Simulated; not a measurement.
# Li_i (8-fold void) (+1) in a 81-atom cell of Li2O (Fm-3m)

How does the lattice of Li2O (Fm-3m) respond to Li_i (8-fold void) at charge +1, and which states lie at the filling edge? The model is a cell of 81 host atoms with 1 Li put in.

Method: plane-wave PAW DFT, PBEsol and r2SCAN; relaxation and single points of a defect supercell at fixed charge in a uniform background.

Report form: the programs' logs are mostly left out.

### Step 1. Starting point

The cell holds 82 atoms: 55 Li and 27 O. Cell: a = 9.712 Å, b = 9.712 Å, c = 9.712 Å, α = 60.0°, β = 60.0°, γ = 60.0°. It derives from Li2O (space group Fm-3m). Nearest the centre at fractional (0.167, 0.833, 0.833): Li82 at 0.00 Å, Li16 at 1.98 Å, Li53 at 1.98 Å, Li22 at 1.98 Å, Li26 at 1.98 Å, Li20 at 1.98 Å, Li79 at 1.98 Å, Li8 at 1.98 Å. The cell carries charge +1.

Known beforehand: the electronic dielectric constant, 2.94, and the static one, 7.44, from a response run on this crystal (DFPT, PBEsol) at that run's own cell.

The cell's shortest repeat is 9.7 Å.

### Step 2. Relaxing the atoms, PBEsol

Each atom starts 0.05 Å or so off its site in a random direction: a symmetric start keeps its symmetry, and would miss off-centre moves and Jahn–Teller distortions. Forces are taken at one point at (¼, ¼, ¼). The cell holds 1 electron fewer than the neutral one, with a uniform background that keeps it neutral on the whole.

File qp1.relax/input.yaml:

```yaml
crystal:
  lattice:
    - [0.0, 6.86718926, 6.86718926]
    - [6.86718926, 0.0, 6.86718926]
    - [6.86718926, 6.86718926, 0.0]
  atoms:
    - { symbol: Li, position: [0.25, 0.25, 0.25] }
    - { symbol: Li, position: [0.08333333, 0.08333333, 0.08333333] }
    - { symbol: O, position: [0.0, 0.0, 0.0] }
    - { symbol: Li, position: [0.25, 0.25, 0.58333333] }
    - { symbol: Li, position: [0.08333333, 0.08333333, 0.41666667] }
    - { symbol: O, position: [0.0, 0.0, 0.33333333] }
    - { symbol: Li, position: [0.25, 0.25, 0.91666667] }
    - { symbol: Li, position: [0.08333333, 0.08333333, 0.75] }
    - { symbol: O, position: [0.0, 0.0, 0.66666667] }
    - { symbol: Li, position: [0.25, 0.58333333, 0.25] }
    - { symbol: Li, position: [0.08333333, 0.41666667, 0.08333333] }
    - { symbol: O, position: [0.0, 0.33333333, 0.0] }
    - { symbol: Li, position: [0.25, 0.58333333, 0.58333333] }
    - { symbol: Li, position: [0.08333333, 0.41666667, 0.41666667] }
    - { symbol: O, position: [0.0, 0.33333333, 0.33333333] }
    - { symbol: Li, position: [0.25, 0.58333333, 0.91666667] }
    - { symbol: Li, position: [0.08333333, 0.41666667, 0.75] }
    - { symbol: O, position: [0.0, 0.33333333, 0.66666667] }
    - { symbol: Li, position: [0.25, 0.91666667, 0.25] }
    - { symbol: Li, position: [0.08333333, 0.75, 0.08333333] }
    - { symbol: O, position: [0.0, 0.66666667, 0.0] }
    - { symbol: Li, position: [0.25, 0.91666667, 0.58333333] }
    - { symbol: Li, position: [0.08333333, 0.75, 0.41666667] }
    - { symbol: O, position: [0.0, 0.66666667, 0.33333333] }
    - { symbol: Li, position: [0.25, 0.91666667, 0.91666667] }
    - { symbol: Li, position: [0.08333333, 0.75, 0.75] }
    - { symbol: O, position: [0.0, 0.66666667, 0.66666667] }
    - { symbol: Li, position: [0.58333333, 0.25, 0.25] }
    - { symbol: Li, position: [0.41666667, 0.08333333, 0.08333333] }
    - { symbol: O, position: [0.33333333, 0.0, 0.0] }
    - { symbol: Li, position: [0.58333333, 0.25, 0.58333333] }
    - { symbol: Li, position: [0.41666667, 0.08333333, 0.41666667] }
    - { symbol: O, position: [0.33333333, 0.0, 0.33333333] }
    - { symbol: Li, position: [0.58333333, 0.25, 0.91666667] }
    - { symbol: Li, position: [0.41666667, 0.08333333, 0.75] }
    - { symbol: O, position: [0.33333333, 0.0, 0.66666667] }
    - { symbol: Li, position: [0.58333333, 0.58333333, 0.25] }
    - { symbol: Li, position: [0.41666667, 0.41666667, 0.08333333] }
    - { symbol: O, position: [0.33333333, 0.33333333, 0.0] }
    - { symbol: Li, position: [0.58333333, 0.58333333, 0.58333333] }
    - { symbol: Li, position: [0.41666667, 0.41666667, 0.41666667] }
    - { symbol: O, position: [0.33333333, 0.33333333, 0.33333333] }
    - { symbol: Li, position: [0.58333333, 0.58333333, 0.91666667] }
    - { symbol: Li, position: [0.41666667, 0.41666667, 0.75] }
    - { symbol: O, position: [0.33333333, 0.33333333, 0.66666667] }
    - { symbol: Li, position: [0.58333333, 0.91666667, 0.25] }
    - { symbol: Li, position: [0.41666667, 0.75, 0.08333333] }
    - { symbol: O, position: [0.33333333, 0.66666667, 0.0] }
    - { symbol: Li, position: [0.58333333, 0.91666667, 0.58333333] }
    - { symbol: Li, position: [0.41666667, 0.75, 0.41666667] }
    - { symbol: O, position: [0.33333333, 0.66666667, 0.33333333] }
    - { symbol: Li, position: [0.58333333, 0.91666667, 0.91666667] }
    - { symbol: Li, position: [0.41666667, 0.75, 0.75] }
    - { symbol: O, position: [0.33333333, 0.66666667, 0.66666667] }
    - { symbol: Li, position: [0.91666667, 0.25, 0.25] }
    - { symbol: Li, position: [0.75, 0.08333333, 0.08333333] }
    - { symbol: O, position: [0.66666667, 0.0, 0.0] }
    - { symbol: Li, position: [0.91666667, 0.25, 0.58333333] }
    - { symbol: Li, position: [0.75, 0.08333333, 0.41666667] }
    - { symbol: O, position: [0.66666667, 0.0, 0.33333333] }
    - { symbol: Li, position: [0.91666667, 0.25, 0.91666667] }
    - { symbol: Li, position: [0.75, 0.08333333, 0.75] }
    - { symbol: O, position: [0.66666667, 0.0, 0.66666667] }
    - { symbol: Li, position: [0.91666667, 0.58333333, 0.25] }
    - { symbol: Li, position: [0.75, 0.41666667, 0.08333333] }
    - { symbol: O, position: [0.66666667, 0.33333333, 0.0] }
    - { symbol: Li, position: [0.91666667, 0.58333333, 0.58333333] }
    - { symbol: Li, position: [0.75, 0.41666667, 0.41666667] }
    - { symbol: O, position: [0.66666667, 0.33333333, 0.33333333] }
    - { symbol: Li, position: [0.91666667, 0.58333333, 0.91666667] }
    - { symbol: Li, position: [0.75, 0.41666667, 0.75] }
    - { symbol: O, position: [0.66666667, 0.33333333, 0.66666667] }
    - { symbol: Li, position: [0.91666667, 0.91666667, 0.25] }
    - { symbol: Li, position: [0.75, 0.75, 0.08333333] }
    - { symbol: O, position: [0.66666667, 0.66666667, 0.0] }
    - { symbol: Li, position: [0.91666667, 0.91666667, 0.58333333] }
    - { symbol: Li, position: [0.75, 0.75, 0.41666667] }
    - { symbol: O, position: [0.66666667, 0.66666667, 0.33333333] }
    - { symbol: Li, position: [0.91666667, 0.91666667, 0.91666667] }
    - { symbol: Li, position: [0.75, 0.75, 0.75] }
    - { symbol: O, position: [0.66666667, 0.66666667, 0.66666667] }
    - { symbol: Li, position: [0.166667, 0.833333, 0.833333] }
  host:
    repeats: [3, 3, 3]
    atoms:
      - { symbol: Li, position: [0.75, 0.75, 0.75] }
      - { symbol: Li, position: [0.25, 0.25, 0.25] }
      - { symbol: O, position: [0.0, 0.0, 0.0] }
total_charge: 1
basis:
  ecutwfc: 420
  xc_grid: 2
hamiltonian:
  xc: pbesol
  pseudopotentials: { kind: paw, paw: { folder: soft_1 }, xc_functional: pbe }
kpoints:
  mp_grid: { grid: [1, 1, 1], shift: [0.25, 0.25, 0.25] }
scf:
  occupations: { method: fixed }
  max_iter: 60
output:
  forces: true
  charged_corrections:
    epsilon: 2.94
    static_epsilon: 7.44
    defect_position: [0.166667, 0.833333, 0.833333]
relax:
  f_tol: 0.02
  max_steps: 80
  random_displacement: { amplitude: 0.05, seed: 911 }
checkpoint:
  write: "../qp1.relax.run"
  compress: false
  write_wavefunctions: true
  write_every: 100000
```

Launch:

```sh
$ dft run input.yaml --threads 4 --pin off --max-ram 7536MiB --backend cpu --events-out ev --progress --plain --runs-dir out
```

Run time: 33 s. Hardware: 4 threads of Arm Neoverse V2, shared host; peak memory 1.2 GiB; 2 min of CPU time.

Step by step:

```csv
step,energy less that of the first step (eV),largest force component (eV/Å)
1,0.0000,1.9641
2,-1.3977,0.8952
3,-1.9627,0.0347
4,-1.9627,0.0347
5,-1.9634,0.0158
```

The atoms that moved most (Å, from the sites as typed, ahead of the random displacement, the mean shift of all atoms taken out):

```csv
atom,dx,dy,dz,length
Li16,-0.079,0.077,-0.083,0.138
Li8,0.079,-0.077,0.082,0.138
Li53,-0.076,0.078,0.083,0.138
Li79,0.076,-0.078,-0.083,0.137
Li22,-0.081,-0.081,0.074,0.137
Li26,-0.079,-0.080,-0.076,0.136
Li20,0.081,0.080,-0.074,0.136
Li25,0.079,0.080,0.076,0.136
```

The largest force component ends at 0.0158 eV/Å, within the tolerance of 0.02 eV/Å. The energy fell by 1.96 eV, counted from the randomly displaced start.

Neighbours of Li82 at the end:

```csv
atom,distance (Å)
Li26,2.118
Li22,2.118
Li25,2.119
Li53,2.119
Li20,2.119
Li16,2.120
Li79,2.120
Li8,2.120
```

### Step 3. Single point on the relaxed structure

The relaxed structure is kept and the sampling changed to a 2×2×2 shifted mesh. This run also reports how far each state near the gap is spread.

The sampling is now a 2×2×2 shifted mesh.

File qp1.point/input.yaml:

```yaml
crystal:
  checkpoint: "../qp1.relax.run"
  host: checkpoint
total_charge: 1
basis:
  ecutwfc: 420
  xc_grid: 2
hamiltonian:
  xc: pbesol
  pseudopotentials: { kind: paw, paw: { folder: soft_1 }, xc_functional: pbe }
kpoints:
  mp_grid: { grid: [2, 2, 2], shift: [0.5, 0.5, 0.5] }
scf:
  occupations: { method: fermi_dirac, width: 0.01 }
  max_iter: 60
output:
  forces: true
  eigenvalues: true
  charged_corrections:
    epsilon: 2.94
    static_epsilon: 7.44
    defect_position: [0.166667, 0.833333, 0.833333]
  eigenstates: { localisation: true }
  populations: true
  band_densities: [{ bands: [v1, v1] }, { bands: [c1, c1] }]
  write_density: true
  write_potential: true
  volumetric_format: npy
  elf: true
checkpoint:
  read: "../qp1.relax.run"
  write: "../qp1.point.run"
  compress: false
  write_wavefunctions: false
  write_every: 100000
```

The job ended after 56 s (4 threads; peak memory 3.1 GiB).

Under PBEsol at a 2×2×2 shifted mesh the largest force component on this structure is 0.03 eV/Å.

From eigenstates.tsv, first k-point; energies on the run's zero. The participation number counts the atoms that a state is spread over, of 82; bands count from 0.

```csv
spin,band,energy (eV),occupation,participation,largest share on,share
both,157,2.703,2.00,29.1,O30,0.06
both,158,2.776,2.00,35.6,O60,0.04
both,159,2.784,2.00,35.5,O72,0.04
both,160,2.791,2.00,29.4,O69,0.08
both,161,2.987,2.00,32.9,O69,0.05
both,162,2.994,2.00,32.8,O69,0.05
both,163,8.586,0.00,75.4,Li43,0.02
both,164,8.586,0.00,75.4,Li49,0.02
both,165,8.605,0.00,77.0,Li37,0.02
both,166,8.733,0.00,72.5,Li29,0.02
both,167,9.145,0.00,77.5,Li58,0.02
```

Under PBEsol at the first k-point of a 2×2×2 shifted mesh, the highest filled state is spread over 33 of 82 atoms, and the lowest empty one, 5.59 eV above it, is spread over 75 of 82 atoms.

Valence electrons by atom (Löwdin), nearest atoms first, with the excess over far atoms of the same element, which can also hold differences between inequivalent host sites (the log counts sites from 0):

```csv
atom,distance from the centre (Å),electrons,excess
Li82,0.01,2.298,0.017
Li79,2.11,2.282,0.001
Li8,2.11,2.282,0.001
Li26,2.12,2.282,0.001
Li22,2.12,2.282,0.001
Li20,2.12,2.282,0.001
Li25,2.12,2.282,0.001
Li16,2.13,2.282,0.001
```

Smooth density of the highest filled band in the ac plane at fractional y = 0.833, through the centre, with atoms of Li within 0.45 Å of it.

Ten steps, logarithmic in the rise over the least value, from '0' (0.00 × 1e-3 Å⁻³) to '9' (1.32 × 1e-3 Å⁻³), each cell a mean:
```
546656887446657898645656887
755545788754446899864435788
765553577754323688864322577
554440345543100356664100245
665326556665211357776311346
887645557887533357998643346
788755555798754546899855544
467756764578756765588866764
545556888556656887556656887
754445799764445799754445788
764322578764323578764323578
654200245553200246654200245
776311346765311246776311356
898643446898633357998643457
899865555799755546899865555
589866875578766775689866775
556767898656657998656656897
754445899854446899854445799
754323678864323688864213578
553100356653100356653100245
765211356765211356765311356
888533357887533357898633457
899754445798755545899755555
578755664478766775578756765
```
Columns run along a (9.7 Å), rows up along c (9.7 Å). Atoms in or near the plane, at fractional coordinates: Li at (0.17, 0.83).

Smooth density of the lowest empty band in the ac plane at fractional y = 0.833, through the centre, with atoms of Li within 0.45 Å of it.

Ten even steps from '_' (0.05 × 1e-2 Å⁻³) to '@' (1.08 × 1e-2 Å⁻³), each cell a mean:
```
__________....__..::------::....____..::------::..____
________________..::==++**++==::____::--++**++==::..__
________________..::++##%%%%**++::..::==**##%%##++--..
..______..______..::==##%%@@%%**==::::--**%%@@@@##++::
..________________..::++##%%%%##++--::::==**%%@@%%**--
..__________________..::++**##**++--....::==**####**==
..____________________..::--====--::..____::--==++==--
..........________........::::::::............::::::::
..--====--::..____::--====--::..____..::::--::....____
::==++****++::....::==**##**==::____..--==++==--::____
::==**%%%%##++::..::++##%%%%##++::....--++****++==::..
..--**%%@@%%##==::::==##@@@@@@##==::..--++**####++--::
..::==**%%%%##++--..::++##@@@@%%++--..::--++**##**==::
....::==**##**++--....::++**####++--..__..--++++++==--
..____::--====--::..____::--==++==--..____..----==--::
........::::::::............::::::::..........::::::..
..::------::..____..::----::....__....::------::..____
::--++++++==::____..--==++==--::____::==++**++==::____
::==**##%%**==::....--++****++==::..::==**%%%%##++--..
::--**%%@@%%**==::..--++**####++--::::--**%%@@@@##++::
..::++##%%@@##++--..::==++####**==::..::++##@@@@%%**--
....::++######++--..__::--++**++==::....::++##%%##**==
..____::==++++==--..____..----==--::..____::==++++++--
..______..::--::::............::::..........::::::::::
```
Columns run along a (9.7 Å), rows up along c (9.7 Å). Atoms in or near the plane, at fractional coordinates: Li at (0.17, 0.83).

ELF in the ac plane at fractional y = 0.833, through the centre, with atoms of Li within 0.45 Å of it. It is the smooth field of the valence electrons, not physical close to the nuclei.

Ten even steps from '_' (0.04) to '@' (0.94), each cell a mean:
```
______________________________________________________
______________________________________________________
______::--____________________________________________
______==@@##__________________________________________
________**%%..________________________________________
____..________________________________________________
______________________________________________________
______________________________________________________
______________________________________________________
______________________________________________________
______________________________________________________
______________________________________________________
______________________________________________________
______________________________________________________
______________________________________________________
______________________________________________________
______________________________________________________
______________________________________________________
______________________________________________________
______________________________________________________
______________________________________________________
______________________________________________________
______________________________________________________
______________________________________________________
```
Columns run along a (9.7 Å), rows up along c (9.7 Å). Atoms in or near the plane, at fractional coordinates: Li at (0.17, 0.83).

### Step 4. Single point on the relaxed structure, r2SCAN

r2SCAN on the same structure is run to see how far the result rests on the functional, though not on the errors that semilocal functionals share; the sampling changes too, to one point at (¼, ¼, ¼), so differences hold both changes.

The sampling is now one point at (¼, ¼, ¼).

File qp1.r2scan/input.yaml:

```yaml
crystal:
  checkpoint: "../qp1.relax.run"
  host: checkpoint
total_charge: 1
basis:
  ecutwfc: 500
  xc_grid: 2
hamiltonian:
  xc: r2scan
  pseudopotentials: { kind: paw, paw: { folder: soft_1 } }
kpoints:
  mp_grid: { grid: [1, 1, 1], shift: [0.25, 0.25, 0.25] }
scf:
  occupations: { method: fermi_dirac, width: 0.01 }
  max_iter: 60
output:
  forces: true
  eigenvalues: true
  charged_corrections:
    epsilon: 2.94
    static_epsilon: 7.44
    defect_position: [0.166667, 0.833333, 0.833333]
checkpoint:
  write: "../qp1.r2scan.run"
  compress: false
  write_wavefunctions: false
  write_every: 100000
```

The job ended after 19 s (4 threads; peak memory 1.5 GiB).

Under r2SCAN at one point at (¼, ¼, ¼) the largest force component on this structure is 0.02 eV/Å. Filled and empty levels lie 6.44 eV apart, against 5.58 eV under PBEsol at the same k-points.

From the caveats of place-levels on the PBEsol run of this state at a 2×2×2 shifted mesh, each cut to its opening words:

- charge +1: how wide its charge is, is not read beside other atoms or cores, and a band state would take no correction
- charge +1: its displacements don't fall off away from the defect: farther atoms stand 0.011 Å off the host's places

### Step 5. Summary of results

| Property | Result |
| --- | --- |
| charge | +1 |
| total moment | none, the run has no spin polarisation |
| energy gained in the first finished relaxation of this state as set up | 1.96 eV, from the start as set up |
| largest displacement from the places given at the start (PBEsol) | 0.14 Å |
| neighbours of Li82 (PBEsol) | Li 2.12, Li 2.12, Li 2.12, Li 2.12, Li 2.12, Li 2.12, Li 2.12, Li 2.12 Å |
| highest filled state at the first k-point | spread over 33 of 82 atoms |
| lowest empty state at the first k-point | 5.59 eV above it, spread over 75 of 82 atoms |

At charge +1 the cell relaxes by 1.96 eV from its start (a figure that depends in part on that start) in its first finished relaxation; after the last one (PBEsol) atoms stand up to 0.14 Å from the places given at the start; at the first k-point the highest filled state is spread over 33 of 82 atoms and the lowest empty one lies 5.59 eV above it. place-levels (PBEsol) holds charge +1 at 0 μB, and puts (+1/0) at 4.91 eV above the valence top, with a gap of 4.88 eV. The energy fell by 1.963 eV from the randomly displaced start; against the sites as typed, Li16 ends farthest off, by 0.14 Å, once the mean shift is taken out. Against a neutral run at the same places, place-levels reads the difference in charge as wide (3.83 Å where it is widest against the cell, wide from 1.37 Å); the carrier so read can be that of either run. What this leaves open: PBEsol makes the gap too small and tends to spread out bound carriers.

[Logs are printed without paths, hosts, clocks, repeated set-up lines and the standing remarks that a program may print on its own settings, such as how far it seeks lower states.]

[Hosts, paths, dates, database ids (printed as entryN), source tags and the programs' standing remarks are cut or masked in the printed files.]

[A defect's name tells the site on which it was built; relaxed atoms can leave that site.]

[For some hosts the program warned that the k-mesh of the response run may be too coarse for force constants and the static dielectric constant; such warnings are not shown here.]
